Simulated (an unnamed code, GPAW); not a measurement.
# CdClF (model structure) sheet: optical absorption

Wanted: the polarisability per area and the absorbance of a CdClF (model structure) sheet. The structure is a model built here, which may or may not match a known phase. The cell is first relaxed with the unnamed code.

Method: DFT, LDA, plane-wave PAW (GPAW data sets), scalar-relativistic, RPA, optical limit, in GPAW 26.7.0.

### Step 1. The starting structure

The cell holds 3 atoms: 1 Cd, 1 Cl and 1 F. Cell: a = 3.636 Å, b = 3.634 Å, c = 28.785 Å, α = 90.0°, β = 90.0°, γ = 89.9°. The Cl of the upper face replaced by F in a single layer of CdCl2. Vacuum lies along c. The height across the vacuum is the one that the program set for its solve, not the one typed.

### Step 2. Relaxation

Spectra hang on bond lengths, so the cell is first brought to its minimum.

This step: DFT, LDA, plane-wave PAW, default files, scalar-relativistic, relaxation (unnamed code).

input.yaml

```yaml
crystal:
  lattice:
    - [3.63637127, 0.0, 0.0]
    - [0.0057905, 3.63354319, 0.0]
    - [0.0, 0.0, 18.82076046]
  atoms:
    - { symbol: Cd, position: [0.00858746, 0.49800599, 0.50010689] }
    - { symbol: Cl, position: [0.0, 0.0, 0.4337837] }
    - { symbol: F, position: [0.50758646, 0.51474692, 0.5662163] }
  periodic: [true, true, false]
kpoints:
  mp_grid: { grid: [6, 6, 1] }
scf:
  occupations: { method: fermi_dirac, width: 0.05 }
hamiltonian:
  xc: lda
output:
  forces: true
  stress: true
relax:
  f_tol: 0.02
  max_steps: 50
  cell: {}
```

Launch:

```sh
$ dft run input.yaml --threads 1 --pin off --max-ram 4096MiB --backend cpu --events-out ev --progress --plain --runs-dir out
```

Numbers of over 12 decimals in the logs are rounded to 6 here.

Output:

```text
Warning: crystal.periodic: the lattice vector that does not repeat stood 0.000° off the slab's normal, 18.821 Å along it as the deck builds it. The run solves the slab on a vector along the normal, 28.785 Å long, with every atom where it was (on the deck's vector they left 16.33 Å outside them, and the widest stretch free of ions among them is 1.25 Å). A fractional position that the run reports is one of the run's ce [...]
crystal.periodic: the lattice vector that does not repeat stood 0.000° off the slab's normal, 18.821 Å along it as the deck builds it. The run solves the slab on a vector along the normal, 28.785 Å long, with every atom where it was (on the deck's vector they left 16.33 Å outside them, and the widest stretch free of ions among them is 1.25 Å). A fractional position that the run reports is one of the run's cell, which [...]
Engine: dft, aarch64-unknown-linux-gnu
Pseudopotentials: kind: paw
Pseudopotential: Cd, paw, valence charge 20, recommended cutoff 420 eV (normal), Cd.paw
Pseudopotential: Cl, paw, valence charge 7, recommended cutoff 420 eV (normal), Cl.paw
Pseudopotential: F, paw, valence charge 7, recommended cutoff 420 eV (normal), F.paw
Functional definition: SPW92
  exchange = slater_x
  correlation = pw_c
Crystal: 3 atoms, lattice volume = 380.333 Å³
Basis set: ecut = 420 eV, 7393 PW (Γ)
Bands: 21, of which v1, the nominal top of the filled ones, is band 17 counted from 1 (16 counted from 0)
Symmetry: 1 space group operations
Space group: P1 (ITA 1), of the structure as read, at distance tolerance 7.2e-5 Å
k-points: 20 of 36 (time reversal used)
Non-local potential: Cd, projectors of the file, l = 0: 3, l = 1: 2, l = 2: 2, l = 3: 1
Non-local potential: Cl, projectors of the file, l = 0: 2, l = 1: 2, l = 2: 2
Non-local potential: F, projectors of the file, l = 0: 2, l = 1: 2, l = 2: 1
PAW form: soft (Blöchl's): semilocal exchange-correlation on the pseudo side does not see the compensation charge
PAW frozen core: Cd, regenerated for the run's functional, and the local potential with it (the file was generated under x = pbe(κ = 0.804, μ = 0.219515), c = pbe(β = 0.066725))
PAW frozen core: Cl, regenerated for the run's functional, and the local potential with it (the file was generated under x = pbe(κ = 0.804, μ = 0.219515), c = pbe(β = 0.066725))
PAW frozen core: F, regenerated for the run's functional, and the local potential with it (the file was generated under x = pbe(κ = 0.804, μ = 0.219515), c = pbe(β = 0.066725))
PAW one-centre angular grid: Cd, 590 points (default); XC on 64 Gauss nodes
PAW one-centre angular grid: Cl, 110 points (default); XC on 64 Gauss nodes
PAW one-centre angular grid: F, 110 points (default); XC on 64 Gauss nodes
Initial density: superposition of atomic densities (neutral atoms: chi_scale 0, normalization atom), corrected by the library's trained network
Initial wavefunctions: pseudopotential atomic-orbital guess
Functional: x = slater, c = lda
SCF iter   1: F=—  HF=-9956.324770 eV  |F-HF|=—  |Δ(HF+E_count)|=         —  Δρ=5.04e-3  dr2=7.93e-2  ethr=1.77e-3  ⟨swp⟩=13.9  Hψ=3419  notcnv=0
preconditioner: auto → Resta (q_TF=auto, 1.824 Å⁻¹)  ε∞=1.5  [insulator: Δε(μ)=3.700 eV  Ē_g=13.146 eV  σ=0.050 eV  W_gap=1.00  n_scr=36 (ndim 8)  ℏωp=9.7 eV  f_vac=0.817  D(μ)=0.00/eV (n_scr^D=0)  ε∞_Penn≈1.5  vacuum switching on, ρ_ref=1.3e-2 e/Å³]
SCF iter   2: F=—  HF=-9956.304643 eV  |F-HF|=—  |Δ(HF+E_count)|=   2.01e-2  Δρ=2.69e-3  dr2=1.62e-2  ethr=2.33e-4  ⟨swp⟩=3.4  Hψ=1061  notcnv=0
SCF iter   3: F=—  HF=-9956.301223 eV  |F-HF|=—  |Δ(HF+E_count)|=   3.42e-3  Δρ=9.73e-4  dr2=3.04e-3  ethr=4.77e-5  ⟨swp⟩=2.7  Hψ=814  notcnv=0
SCF iter   4: F=—  HF=-9956.300724 eV  |F-HF|=—  |Δ(HF+E_count)|=   4.99e-4  Δρ=3.60e-4  dr2=3.54e-4  ethr=8.93e-6  ⟨swp⟩=2.4  Hψ=675  notcnv=0
SCF iter   5: F=—  HF=-9956.300743 eV  |F-HF|=—  |Δ(HF+E_count)|=   1.90e-5  Δρ=6.98e-5  dr2=1.28e-5  ethr=1.04e-6  ⟨swp⟩=2.2  Hψ=739  notcnv=0
SCF iter   6: F=—  HF=-9956.300536 eV  |F-HF|=—  |Δ(HF+E_count)|=   2.07e-4  Δρ=1.95e-5  dr2=1.62e-6  ethr=3.75e-8  ⟨swp⟩=3.2  Hψ=897  notcnv=0
SCF iter   7: F=—  HF=-9956.300536 eV  |F-HF|=—  |Δ(HF+E_count)|=   3.54e-7  Δρ=6.63e-6  dr2=2.13e-7  ethr=4.77e-9  ⟨swp⟩=2.6  Hψ=738  notcnv=0
SCF iter   8: F=-9956.300536 eV  HF=-9956.300536 eV  |F-HF|=2.79e-8  |Δ(HF+E_count)|=  2.82e-10  Δρ=3.12e-6  dr2=4.81e-8  ethr=2.94e-10  ⟨swp⟩=6.2  Hψ=1843  notcnv=0
SCF 1 converged in 8 iterations: F = -9956.300536 eV  dr2 = 4.81e-8
  greatest PAW one-centre occupation: 1.000 electrons in one spin orbital (limit 2), on the Cd atom at site 0 (counted from 0), in its partial waves of l = 0
relax step   1: F+E_penalty+E_count = -9956.30053587 eV  Δ(F+E_penalty+E_count) = +0.000e0 eV  max|allowed force component| = 4.030e0 eV/Å  Δτ_max = 0.0000 Å  P = +3.877 N/m  Ω = 380.333 Å³  fix = [c, alpha, beta]  reactions: c +0.000 N/m; alpha +0.000, beta +0.000 N/m/rad  (8 SCF iters, dr2 threshold 1.00e-7 eV, accepted)
Crystal: 3 atoms, lattice volume = 392.894 Å³
Basis set: ecut = 420 eV, 7641 PW (Γ)
Initial density: handed on by an earlier stage of this run
Initial wavefunctions: those handed on with the density
iter 1 solved again at ethr=5.29e-4 eV; its pass at ethr=3.10e-3 eV (dr2=1.80e-1 eV) is discarded
SCF iter   1: F=—  HF=-9956.921292 eV  |F-HF|=—  |Δ(HF+E_count)|=         —  Δρ=3.14e-3  dr2=1.81e-1  ethr=5.29e-4  ⟨swp⟩=2.0  Hψ=3171  notcnv=0
preconditioner: auto → Resta (q_TF=auto, 1.815 Å⁻¹)  ε∞=1.5  [insulator: Δε(μ)=3.753 eV  Ē_g=13.072 eV  σ=0.050 eV  W_gap=1.00  n_scr=40 (ndim 8)  ℏωp=9.6 eV  f_vac=0.816  D(μ)=0.00/eV (n_scr^D=0)  ε∞_Penn≈1.5  vacuum switching on, ρ_ref=1.2e-2 e/Å³]
SCF iter   2: F=—  HF=-9956.872326 eV  |F-HF|=—  |Δ(HF+E_count)|=   4.90e-2  Δρ=3.59e-3  dr2=4.05e-2  ethr=5.29e-4  ⟨swp⟩=4.7  Hψ=964  notcnv=0
SCF iter   3: F=—  HF=-9956.863212 eV  |F-HF|=—  |Δ(HF+E_count)|=   9.11e-3  Δρ=1.02e-3  dr2=5.92e-3  ethr=1.19e-4  ⟨swp⟩=2.8  Hψ=882  notcnv=0
SCF iter   4: F=—  HF=-9956.861690 eV  |F-HF|=—  |Δ(HF+E_count)|=   1.52e-3  Δρ=4.15e-4  dr2=8.15e-4  ethr=1.74e-5  ⟨swp⟩=2.9  Hψ=743  notcnv=0
SCF iter   5: F=—  HF=-9956.861482 eV  |F-HF|=—  |Δ(HF+E_count)|=   2.08e-4  Δρ=1.45e-4  dr2=6.22e-5  ethr=2.40e-6  ⟨swp⟩=2.8  Hψ=716  notcnv=0
SCF iter   6: F=—  HF=-9956.861286 eV  |F-HF|=—  |Δ(HF+E_count)|=   1.96e-4  Δρ=4.69e-5  dr2=5.69e-6  ethr=1.83e-7  ⟨swp⟩=3.1  Hψ=816  notcnv=0
SCF iter   7: F=-9956.861287 eV  HF=-9956.861287 eV  |F-HF|=2.03e-8  |Δ(HF+E_count)|=   1.04e-6  Δρ=7.33e-6  dr2=1.66e-7  ethr=8.82e-10  ⟨swp⟩=5.0  Hψ=2260  notcnv=0
[...]
SCF iter   7: F=-9956.916523 eV  HF=-9956.916523 eV  |F-HF|=4.81e-9  |Δ(HF+E_count)|=   3.59e-8  Δρ=2.05e-6  dr2=1.24e-8  ethr=8.82e-10  ⟨swp⟩=5.5  Hψ=1652  notcnv=0
SCF 3 converged in 7 iterations: F = -9956.916523 eV  dr2 = 1.24e-8
relax step   3: F+E_penalty+E_count = -9956.91652289 eV  Δ(F+E_penalty+E_count) = -5.524e-2 eV  max|allowed force component| = 2.028e-1 eV/Å  Δτ_max = 0.0307 Å  P = +0.493 N/m  Ω = 397.230 Å³  energy of the carried Pulay correction = -4.937e-3 eV  fix = [c, alpha, beta]  reactions: c +0.000 N/m; alpha -0.000, beta -0.000 N/m/rad  (7 SCF iters, dr2 threshold 3.00e-7 eV, accepted)
[... from here on, the SCF cycles and remarks between the steps are left out ...]
relax step   4: F+E_penalty+E_count = -9956.92178958 eV  Δ(F+E_penalty+E_count) = -5.267e-3 eV  max|allowed force component| = 1.893e-2 eV/Å  Δτ_max = 0.0090 Å  P = +0.116 N/m  Ω = 400.542 Å³  energy of the carried Pulay correction = -5.879e-3 eV  fix = [c, alpha, beta]  reactions: c -0.000 N/m; alpha +0.000, beta -0.000 N/m/rad  (5 SCF iters, dr2 threshold 3.00e-7 eV, accepted)
relax step   5: F+E_penalty+E_count = -9956.92218487 eV  Δ(F+E_penalty+E_count) = -3.953e-4 eV  max|allowed force component| = 4.219e-2 eV/Å  Δτ_max = 0.0061 Å  P = +0.041 N/m  Ω = 402.537 Å³  energy of the carried Pulay correction = -6.444e-3 eV  fix = [c, alpha, beta]  reactions: c -0.000 N/m; alpha -0.000, beta +0.000 N/m/rad  (6 SCF iters, dr2 threshold 1.11e-7 eV, accepted)
relax step   6: F+E_penalty+E_count = -9956.92210712 eV  Δ(F+E_penalty+E_count) = +7.776e-5 eV  max|allowed force component| = 2.952e-2 eV/Å  Δτ_max = 0.0092 Å  P = -0.015 N/m  Ω = 404.660 Å³  energy of the carried Pulay correction = -7.040e-3 eV  fix = [c, alpha, beta]  reactions: c +0.000 N/m; alpha +0.000, beta +0.000 N/m/rad  (6 SCF iters, dr2 threshold 1.11e-7 eV, accepted)
relax step   7: F+E_penalty+E_count = -9956.92203844 eV  Δ(F+E_penalty+E_count) = +6.868e-5 eV  max|allowed force component| = 7.740e-3 eV/Å  Δτ_max = 0.0048 Å  P = -0.006 N/m  Ω = 405.239 Å³  energy of the carried Pulay correction = -7.203e-3 eV  fix = [c, alpha, beta]  reactions: c +0.000 N/m; alpha -0.000, beta +0.000 N/m/rad  (5 SCF iters, dr2 threshold 5.45e-8 eV, accepted)
relax step   8: F+E_penalty+E_count = -9956.93820975 eV  Δ(F+E_penalty+E_count) = -1.617e-2 eV  max|allowed force component| = 8.708e-3 eV/Å  Δτ_max = 0.0000 Å  P = +0.203 N/m  Ω = 405.239 Å³  fix = [c, alpha, beta]  reactions: c -0.000 N/m; alpha +0.000, beta +0.000 N/m/rad  stress off target by 3.35e-1 N/m on what of the cell is left free  SCF on the basis re-selected at this cell (its energy is not comparable with the rows above)  (8 SCF iters)
relax step   9: F+E_penalty+E_count = -9956.93911880 eV  Δ(F+E_penalty+E_count) = -9.091e-4 eV  max|allowed force component| = 2.273e-2 eV/Å  Δτ_max = 0.0221 Å  P = +0.088 N/m  Ω = 411.023 Å³  energy of the carried Pulay correction = -1.809e-3 eV  fix = [c, alpha, beta]  reactions: c -0.000 N/m; alpha +0.000, beta +0.000 N/m/rad  (6 SCF iters, dr2 threshold 1.80e-7 eV, accepted)
relax step  10: F+E_penalty+E_count = -9956.93846948 eV  Δ(F+E_penalty+E_count) = +6.493e-4 eV  max|allowed force component| = 1.496e-2 eV/Å  Δτ_max = 0.0116 Å  P = +0.019 N/m  Ω = 414.309 Å³  energy of the carried Pulay correction = -2.908e-3 eV  fix = [c, alpha, beta]  reactions: c -0.000 N/m; alpha -0.000, beta +0.000 N/m/rad  (6 SCF iters, dr2 threshold 3.23e-8 eV, accepted)
iter 1 solved again at ethr=3.76e-6 eV; its pass at ethr=3.10e-3 eV (dr2=1.28e-3 eV) is discarded
SCF iter   1: F=—  HF=-9956.941587 eV  |F-HF|=—  |Δ(HF+E_count)|=         —  Δρ=8.66e-5  dr2=4.73e-6  ethr=3.76e-6  ⟨swp⟩=4.0  Hψ=4380  notcnv=0
eigensolver tolerance schedule: the retry pair's looser diagonalisation over-reported the residual by 269.35 of it (diagonalisation noise at 0.49 of the residual, at the tolerance the schedule requests for it); recorded, not acted on — ethr = c·dr2/N_el stays at c = 1.0e-1
preconditioner: auto → Resta (q_TF=auto, 1.799 Å⁻¹)  ε∞=1.5  [insulator: Δε(μ)=3.115 eV  Ē_g=13.062 eV  σ=0.050 eV  W_gap=1.00  n_scr=40 (ndim 8)  ℏωp=9.3 eV  f_vac=0.820  D(μ)=0.00/eV (n_scr^D=0)  ε∞_Penn≈1.5  vacuum switching on, ρ_ref=1.2e-2 e/Å³]
SCF iter   2: F=—  HF=-9956.941681 eV  |F-HF|=—  |Δ(HF+E_count)|=   9.38e-5  Δρ=3.89e-5  dr2=2.49e-6  ethr=1.39e-8  ⟨swp⟩=4.1  Hψ=1123  notcnv=0
SCF iter   3: F=—  HF=-9956.941648 eV  |F-HF|=—  |Δ(HF+E_count)|=   3.35e-5  Δρ=2.40e-5  dr2=5.89e-7  ethr=7.33e-9  ⟨swp⟩=2.0  Hψ=664  notcnv=0
SCF iter   4: F=—  HF=-9956.941677 eV  |F-HF|=—  |Δ(HF+E_count)|=   2.88e-5  Δρ=2.16e-6  dr2=2.18e-8  ethr=1.73e-9  ⟨swp⟩=2.8  Hψ=711  notcnv=0
SCF iter   5: F=—  HF=-9956.941677 eV  |F-HF|=—  |Δ(HF+E_count)|=   6.40e-7  Δρ=8.86e-7  dr2=1.18e-9  ethr=6.41e-11  ⟨swp⟩=3.0  Hψ=683  notcnv=0
SCF iter   6: F=—  HF=-9956.941677 eV  |F-HF|=—  |Δ(HF+E_count)|=   2.10e-7  Δρ=2.32e-7  dr2=7.70e-11  ethr=3.48e-12  ⟨swp⟩=3.0  Hψ=796  notcnv=0
SCF iter   7: F=-9956.941677 eV  HF=-9956.941677 eV  |F-HF|=7.64e-11  |Δ(HF+E_count)|=   5.88e-9  Δρ=6.70e-8  dr2=7.92e-12  ethr=1.00e-12  ⟨swp⟩=8.1  Hψ=2392  notcnv=0
SCF 11 converged in 7 iterations: F = -9956.941677 eV  dr2 = 7.92e-12
relax step  11: F+E_penalty+E_count = -9956.94167738 eV  Δ(F+E_penalty+E_count) = -3.208e-3 eV  max|allowed force component| = 1.497e-2 eV/Å  Δτ_max = 0.0000 Å  P = +0.036 N/m  Ω = 414.309 Å³  fix = [c, alpha, beta]  reactions: c -0.000 N/m; alpha +0.000, beta +0.000 N/m/rad  stress off target by 4.14e-2 N/m on what of the cell is left free  SCF on the basis re-selected at this cell (its energy is not comparable with the rows above)  (7 SCF iters)
basis re-selected at this cell: Δ(F+E_penalty+E_count) = -3.208e-3 eV, ΔP = +0.017 N/m vs the last step (what re-selecting the basis moved, of the pressure what is left beyond the Pulay correction that the steps carried, after the strain that the cell walked since its last selection, with what the two solves' SCF thresholds leave and, on support functions, any second-order correction that the steps lacked; it is no m [...]
SCF converged after 7 iterations
Free energy (F): -9956.941677 eV
Harris-Foulkes:  -9956.941677 eV  (|F-HF|=7.64e-11)
Internal energy: -9956.941677 eV  (E = F + TS)
E sigma→0 (E₀):  -9956.941677 eV
Fermi energy:    -6.267980 eV
--- Per-component energies (eV) ---
  E_band       = -984.605393
  E_kinetic    = 870.289142
  E_local      = -49604.103121  (includes V_loc(G=0)·N_el)
  E_nonlocal   = 149.199808
  E_hartree    = 24325.142563
  E_xc         = -357.207762
  E_vxc        = -440.918655  (∫ρ·V_xc dr)
  E_paw        = -4761.910309  (= ΣΔE_a)
  E_vpaw       = -609.359727  (= ΣTr[D̂ρ^β])
  E_aug_tail   = 0.002123  (compensation charges beyond the density's cutoff)
  E_ewald      = 19420.575567
  E_core_change = 1.070312  (= ΣΔE_core)
  E_smearing   = -0.000000  (= −TS)
  E_closure    = 0.000000  (closes the sum)
  Σ components = -9956.941677   (vs F -9956.941677, Δ=0.00e0)
--- Forces (eV/Å), atoms counted from 1 ---
  atom   1  Cd    -0.00411146    -0.01499485    -0.00106758
  atom   2  Cl     0.00061865     0.01190174     0.00297405
  atom   3  F      0.00328357     0.00300480    -0.00155461
  max |Σ_I F_I| component: 3.52e-4 eV/Å
--- 2D stress c σ (N/m, compression-positive) ---
        0.041146       0.001496      -0.000000
        0.001496       0.031813      -0.000000
       -0.000000      -0.000000       0.000000
  P = ½ c Tr σ = 0.0365 N/m
--- Relaxed structure (9 steps of the walk, 9 accepted, 2 SCFs on fresh bases) ---
  F+E_penalty+E_count = -9956.94167738 eV   max|allowed force component| = 1.497e-2 eV/Å   (the final SCF, on the basis selected at the relaxed cell)
  cell:  # Å, volume = 414.3092 Å³
    - [3.626774, 0.00318627, 0]
    - [0.008959, 3.968618, 0]
    - [0, 0, 28.784964]
  atoms:
    - { symbol: Cd, position: [0.00861453, 0.505651, 0.330984] }
    - { symbol: Cl, position: [-0.000311228, 0.00485333, 0.282448] }
    - { symbol: F, position: [0.507871, 0.502249, 0.367397] }
```

Elapsed: 1.7 min, on 1 thread of Arm Neoverse V2, shared host; peak memory 0.49 GiB.

With the open boundary the program solves in a cell lengthened to 28.8 Å along the normal; volumes below are of that cell.

Step by step:

| step | energy less that of the first step (eV) | largest force component (eV/Å) | volume (Å³) |
| --- | --- | --- | --- |
| 1 | 0.0000 | 4.0296 | 380.33 |
| 2 | -0.5608 | 1.0023 | 392.89 |
| 3 | -0.6160 | 0.2028 | 397.23 |
| 4 | -0.6213 | 0.0189 | 400.54 |
| 5 | -0.6216 | 0.0422 | 402.54 |
| 6 | -0.6216 | 0.0295 | 404.66 |
| 7 | -0.6215 | 0.0077 | 405.24 |
| 8* | -0.6377 | 0.0087 | 405.24 |
| 9 | -0.6386 | 0.0227 | 411.02 |
| 10 | -0.6379 | 0.0150 | 414.31 |
| 11* | -0.6411 | 0.0150 | 414.31 |

Relaxation steps marked * repeat the geometry before them on a plane-wave basis chosen anew for their cell, so energy and pressure can jump there.

| cell as run | before | after | change |
| --- | --- | --- | --- |
| a (Å) | 3.636 | 3.627 | -0.3 % |
| b (Å) | 3.634 | 3.969 | +9.2 % |
| γ (°) | 89.91 | 89.82 | -0.1 % |

The atoms that moved most (Å, along periodic axes as changes of fractional coordinates times the final cell, across vacuum about the mean position):

| atom | dx | dy | dz | length |
| --- | --- | --- | --- | --- |
| Cd1 | 0.000 | 0.030 | 0.115 | 0.119 |
| F3 | 0.001 | -0.050 | -0.081 | 0.095 |
| Cl2 | -0.001 | 0.019 | -0.034 | 0.039 |

The relaxed structure:

```cif
data_structure
_symmetry_space_group_name_H-M 'P 1'
_symmetry_Int_Tables_number 1
_cell_length_a 3.6268
_cell_length_b 3.9686
_cell_length_c 28.7850
_cell_angle_alpha 90.000
_cell_angle_beta 90.000
_cell_angle_gamma 89.820
_cell_volume 414.31
loop_
_atom_site_label
_atom_site_type_symbol
_atom_site_fract_x
_atom_site_fract_y
_atom_site_fract_z
_atom_site_occupancy
Cd1 Cd 0.00861 0.50565 0.33098 1
Cl2 Cl 0.99969 0.00485 0.28245 1
F3 F 0.50787 0.50225 0.36740 1
```

The relaxation ends with a largest force component of 0.015 eV/Å.

(Continued in part 2 of 2.)

[Machine, clock and banner lines and Python warnings are left out of the logs.]

[Logs are printed without paths, hosts, clocks, repeated set-up lines and the standing remarks that a program may print on its own settings, such as how far it seeks lower states.]

[Hosts, paths, dates, database ids (printed as entryN), source tags and the programs' standing remarks are cut or masked in the printed files.]
